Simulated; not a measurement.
# Charge state +2 of S_P-In_B in BP (F-43m), part 2 of 2

Aim: the structure, spin and electronic states of S_P-In_B in BP (F-43m) with charge +2. The model is a cell of 54 host atoms with 1 P and 1 B taken out and 1 S and 1 In put in.

Plane-wave PAW DFT, r2SCAN; relaxation and single points of a defect supercell at fixed charge in a uniform background.

So far: Set-up; Geometry, r2SCAN.

## 3. Single point on the relaxed structure

Level of this step: plane-wave PAW DFT, r2SCAN; single point of a charged defect supercell on the structure relaxed with r2SCAN; PAW set soft_1.

This run also reports how far each state near the gap is spread, and the spin density at the nuclei.

Input file qp2_M1.point/input.yaml:

```yaml
crystal:
  checkpoint: "../qp2_M1.relax.run"
  host: checkpoint
total_charge: 2
basis:
  ecutwfc: 500
  xc_grid: 2
hamiltonian:
  xc: r2scan
  pseudopotentials: { kind: paw, paw: { folder: soft_1 } }
kpoints:
  mp_grid: { grid: [2, 2, 2], shift: [0.5, 0.5, 0.5] }
magnetization:
  spin_polarized: true
  initial_magnetization: 1
  spin_locking: { lock_magnetization: hard }
scf:
  occupations: { method: fixed }
  max_iter: 60
output:
  forces: true
  eigenvalues: true
  charged_corrections:
    epsilon: 9.31
    static_epsilon: 9.42
    defect_position: [0.291667, 0.625, 0.625]
  eigenstates: { localisation: true }
  populations: true
  efg: {}
checkpoint:
  read: "../qp2_M1.relax.run"
  write: "../qp2_M1.point.run"
  compress: false
  write_wavefunctions: false
  write_every: 100000
```

Launch:

```
> dft run input.yaml --threads 4 --pin off --max-ram 7536MiB --backend cpu --events-out ev --progress --plain --runs-dir out
```

Numbers of over 12 decimals in the logs are rounded to 6 here.

Log:

```text
[...]
crystal.checkpoint: the structure is that of <dir>, a `relax` run, at its step 12: its result, under r2scan at a charge of 2 e; 54 atoms read, 0 with a starting moment; crystal.structure_sha256 for this input is
In: output.efg is read without spin–orbit coupling, which moves field gradients at and beside such atoms by some per cent and up to a factor of two; PAW files take it under magnetization.noncollinear and magnetization.spin_orbit
[...]
Crystal: 54 atoms, lattice volume = 630.129 Å³
Basis set: ecut = 500 eV, 16049 PW (Γ), exchange–correlation on 144×144×144 points (8 copies of the dense FFT grid, shifted against one another)
Bands: 167, of which v1, the nominal top of the filled ones, is band 113 counted from 1 (112 counted from 0)
Symmetry: 1 space group operations
[...]
k-points: 4 of 8 (time reversal used)
[...]
Stability of the state it starts from, as read at its close in the collinear treatment: not read, because the mixer in use, unlike msr1, does not test its closes by its own steps (another_mixer); its run was given moments
Starting moments: Σ|m| = 1 μB on 54 of 54 sites; this step starts from the density that it was given
[...]
SCF iter   1: F=—  HF=-30366.993798 eV  |F-HF|=—  |Δ(HF+E_count)|=         —  Δρ=2.27e-7 (↑2.25e-7 ↓2.27e-7)  dr2=1.37e-9  dr2_τ=6.62e-12  dr2_m=1.67e-12  M=1.000 μB ∫|m|=1.072 μB  β_m=1.20  ethr=2.01e-12  ⟨swp⟩=3.4  Hψ=3165  notcnv=0
[...]
SCF iter   2: F=-30366.993798 eV  HF=-30366.993798 eV  |F-HF|=1.46e-10  |Δ(HF+E_count)|=  1.89e-10  Δρ=1.74e-7 (↑1.74e-7 ↓1.73e-7)  dr2=8.39e-10  dr2_τ=3.53e-12  dr2_m=3.76e-14  M=1.000 μB ∫|m|=1.072 μB  ethr=1.00e-12  ⟨swp⟩=1.0  Hψ=1368  notcnv=0
SCF 1 converged in 2 iterations: F = -30366.993798 eV  dr2 = 8.39e-10
[...]
this state was not tested for a lower state beside it, because the mixer in use, unlike msr1, does not test its closes by its own steps (another_mixer; see scf.mixing.algorithm and scf.lower_state_search)
SCF converged after 2 iterations
Magnetization: 1.0000 μB (113.0000 up, 112.0000 down)
Absolute magnetization: 1.0749 μB (∫|ρ↑−ρ↓|, with the PAW one-centre terms)
[...]
Per-site moments (μB) at R_I (Å): [(0.00248475, 0.806409), (0.023947, 0.797421), (0.00267343, 0.806968), [... 51 left out ...]
Free energy (F): -30366.993798 eV
[...]
Internal energy: -30366.993798 eV  (E = F + TS)
E sigma→0 (E₀):  -30366.993798 eV
Fermi energy:    9.808750 (↑ 9.682364, ↓ 9.808750) eV
[...]
--- Forces (eV/Å), atoms counted from 1 ---
  atom   1  B     -0.00012500    -0.00002934     0.00019623
  atom   2  P     -0.00404507     0.00217728    -0.00177602
  [... 3 atoms left out ...]
  atom   6  P      0.00094445     0.00026682    -0.00039681
  [... 3 atoms left out ...]
  atom  10  S     -0.01303965     0.00225310     0.00334097
  [... 1 atom left out ...]
  atom  12  P     -0.00470090     0.00669658    -0.00158509
  [... 3 atoms left out ...]
  atom  16  P     -0.00686999     0.00579910    -0.00108438
  atom  17  B      0.00351860    -0.00369821    -0.00228220
  [... 10 atoms left out ...]
  atom  28  P     -0.00827118     0.00483491     0.00041648
  atom  29  B      0.00272453    -0.00454501     0.00180587
  [... 3 atoms left out ...]
  atom  33  B      0.00335781     0.00193698    -0.00528764
  [... 1 atom left out ...]
  atom  35  In     0.00990871    -0.00695522     0.00486507
  [... 12 atoms left out ...]
  atom  48  P     -0.00131826     0.00134475     0.00092376
  [... 6 atoms left out ...]
  max |Σ_I F_I| component: 2.70e-3 eV/Å
--- PAW observables at the nuclei: V_zz in 10²¹ V/m², potentials from the cell's mean, atoms counted from 1 ---
  [... 10 lines on atoms farther from the defect left out ...]
  atom   6  P  V_zz =    +1.286272   η = 0.5669   by run symmetry: allowed
            electrostatic potential = -1495.534427 V   contact ρ = 16083.985598 e/Å³   contact ρ_s (e/Å³): all electrons -0.006426, valence -0.005958
  [... 6 lines on atoms farther from the defect left out ...]
  atom  10  S  V_zz =    -8.600947   η = 0.0269   by run symmetry: allowed
[...]
atom  12  P  V_zz =    +0.730542   η = 0.6465   by run symmetry: allowed
[...]
atom  16  P  V_zz =    +1.099975   η = 0.0214   by run symmetry: allowed
[...]
atom  17  B  V_zz =    +1.477627   η = 0.2396   by run symmetry: allowed
[...]
atom  28  P  V_zz =    -0.716234   η = 0.8213   by run symmetry: allowed
[...]
atom  29  B  V_zz =    +1.511043   η = 0.2074   by run symmetry: allowed
[...]
atom  33  B  V_zz =    +1.490068   η = 0.2311   by run symmetry: allowed
[...]
atom  35  In V_zz =   +15.141979   η = 0.4271   by run symmetry: allowed
[...]
atom  48  P  V_zz =    +1.290859   η = 0.5085   by run symmetry: allowed
[...]
--- Charged-cell corrections in eV (Makov–Payne, q = +2.000 e, ε = 9.310 of the electrons, 9.420 with the ions) ---
[...]
E_corr1          = +1.042146  (monopole, q²α_M/2εL)
  F Makov-Payne    = n/a  (the rows are of the electrons' constant alone; dft place-levels tells what screens the charge)
[...]
--- Band table (eV; the first three rows and the last of 8) ---
[...]
[... further k-points left out ...]
--- Löwdin populations: 54 sites ---
  site symbol       q [e]    m [muB]
     0      B      3.6181     0.0031
     1      P      4.2400     0.0375
  [... 3 atoms left out ...]
     5      P      4.2772     0.0021
  [... 3 atoms left out ...]
     9      S      5.4141     0.0026
  [... 1 atom left out ...]
    11      P      4.4652     0.0913
  [... 3 atoms left out ...]
    15      P      4.4501     0.1229
    16      B      3.5460     0.0086
  [... 10 atoms left out ...]
    27      P      4.4700     0.0812
    28      B      3.5439     0.0097
  [... 3 atoms left out ...]
    32      B      3.5451     0.0089
  [... 1 atom left out ...]
    34     In     12.5502     0.0843
  [... 12 atoms left out ...]
    47      P      4.2777     0.0029
  [... 6 atoms left out ...]
  spilling = 0.008027 (of n_electrons = 225.000000)
```

Elapsed: 56 s, on 4 threads of Arm Neoverse V1, shared host; peak memory 3.1 GiB; 3.6 min of CPU time.

From eigenstates.tsv, first k-point; energies on the run's zero. The participation number counts the atoms that a state is spread over, of 54; bands count from 0.

```csv
spin,band,energy (eV),occupation,participation,largest share on,share
down,106,8.214,1.00,43.9,P18,0.04
down,107,8.233,1.00,43.8,P30,0.04
down,108,8.665,1.00,51.5,S10,0.04
down,109,8.860,1.00,38.3,P28,0.06
down,110,8.878,1.00,38.4,P16,0.06
down,111,9.809,1.00,22.2,P28,0.11
down,112,9.873,0.00,21.7,P16,0.13
down,113,11.263,0.00,39.7,S10,0.06
down,114,11.488,0.00,51.8,S10,0.03
down,115,11.490,0.00,51.8,S10,0.03
down,116,11.660,0.00,40.2,S10,0.06
up,107,8.190,1.00,43.3,P30,0.05
up,108,8.647,1.00,51.9,S10,0.03
up,109,8.793,1.00,37.0,P16,0.07
up,110,8.798,1.00,37.0,P28,0.07
up,111,9.678,1.00,25.9,P28,0.10
up,112,9.682,1.00,26.9,P16,0.11
up,113,11.241,0.00,41.1,S10,0.06
up,114,11.463,0.00,51.8,S10,0.03
up,115,11.470,0.00,51.9,S10,0.03
up,116,11.643,0.00,39.2,S10,0.06
up,117,11.754,0.00,48.9,B29,0.03
```

Löwdin populations of the atoms near the centre, and their excess over far atoms of the same element, which can also hold differences between inequivalent host sites (the log counts sites from 0):

```csv
atom,distance from the centre (Å),electrons,excess
In35,1.06,12.550,-
S10,1.27,5.414,-
B17,2.53,3.546,-0.066
B29,2.53,3.544,-0.068
B33,2.53,3.545,-0.067
P12,2.81,4.465,0.205
P28,2.81,4.470,0.210
P16,2.82,4.450,0.190
```

The largest moments in the atoms' spheres: P16 0.05, P12 0.04, P28 0.03, In35 0.03, B25 0.03, B21 0.03 μB.

Contact couplings A = (2/3) μ0 ge μB gN μN ρs / (2S h), for each element's most abundant magnetic isotope:

```csv
atom,isotope,distance from the centre (Å),contact spin density (e/Å³),A (MHz)
In35,115In,1.06,-0.667,-97.4
P16,31P,2.82,0.321,86.2
P12,31P,2.81,0.221,59.3
P28,31P,2.81,0.190,50.9
P2,31P,5.16,0.0794,21.3
P40,31P,5.17,0.0784,21.0
P44,31P,5.16,0.0750,20.1
P4,31P,4.04,0.0662,17.8
P8,31P,4.04,0.0469,12.6
P46,31P,4.04,0.0407,10.9
```

From the caveats of place-levels on the r2SCAN run of this state at a 2×2×2 shifted mesh, each cut to its opening words:

- charge +2 (1 μB): it parts from the run at its places by a charge that spreads by about 2.4 Å along one vector (1.4 Å or more is wide), by its potential at epsilon 9.31, taken [...]
- charge +2 (1 μB): a band-filling correction moves a carrier to the host's band edge, which changes its energy by -0.598 eV
- charge +2 (1 μB): filled levels lie above empty ones at the fixed electron count
- charge +2 (1 μB): flagged: stability check not made

## 4. Results

```
charge                                                                 : +2
total moment                                                           : 1.00 μB, locked in the input
energy gained in the first finished relaxation of this state as set up : 9.82 eV, from the randomly displaced start
largest displacement from the ideal sites                              : 0.37 Å
atoms nearest to the centre                                            : In 1.06, S 1.27, B 2.53, B 2.53, B 2.53, P 2.81, P 2.81, P 2.82 Å
states at the filling edge                                             : highest filled above lowest empty
```

**Reading.** At charge +2 the cell relaxes by 9.82 eV from its start (a figure that depends in part on that start) in its first finished relaxation; after the last one (r2SCAN) atoms stand up to 0.37 Å from the ideal sites. place-levels (r2SCAN) holds charge +2 at 1 μB, and puts (+2/+1) at -0.05 eV (with band filling) above the valence top, with a gap of 1.41 eV. The energy fell by 9.823 eV from the randomly displaced start; against the sites as typed, P16 ends farthest off, by 0.37 Å, once the mean shift is taken out. Against a neutral run at the same places, place-levels reads the difference in charge as wide (2.43 Å where it is widest against the cell, wide from 1.36 Å); the carrier so read can be that of either run. Under r2SCAN at a 2×2×2 shifted mesh, the highest filled level lies above the lowest empty one, over k-points or spin channels, which fixed occupations don't describe. Under r2SCAN at a 2×2×2 shifted mesh, the place-levels run that reads this state adds a band-filling term of -0.60 eV, which it does where it finds carriers beyond a band edge of the host. Under r2SCAN the spin or a carrier reads as spread out; as far as it is, those hyperfine couplings shrink as the cell grows and aren't those of a centre alone. Keep in mind: r2SCAN makes the gap too small and tends to spread out bound carriers; spin–orbit coupling, which can matter with heavy atoms, is left out.

[Logs are printed without paths, hosts, clocks, repeated set-up lines and the standing remarks that a program may print on its own settings, such as how far it seeks lower states.]

[Hosts, paths, dates, database ids (printed as entryN), source tags and the programs' standing remarks are cut or masked in the printed files.]

[A defect's name tells the site on which it was built; relaxed atoms can leave that site.]

[For some hosts the program warned that the k-mesh of the response run may be too coarse for force constants and the static dielectric constant; such warnings are not shown here.]
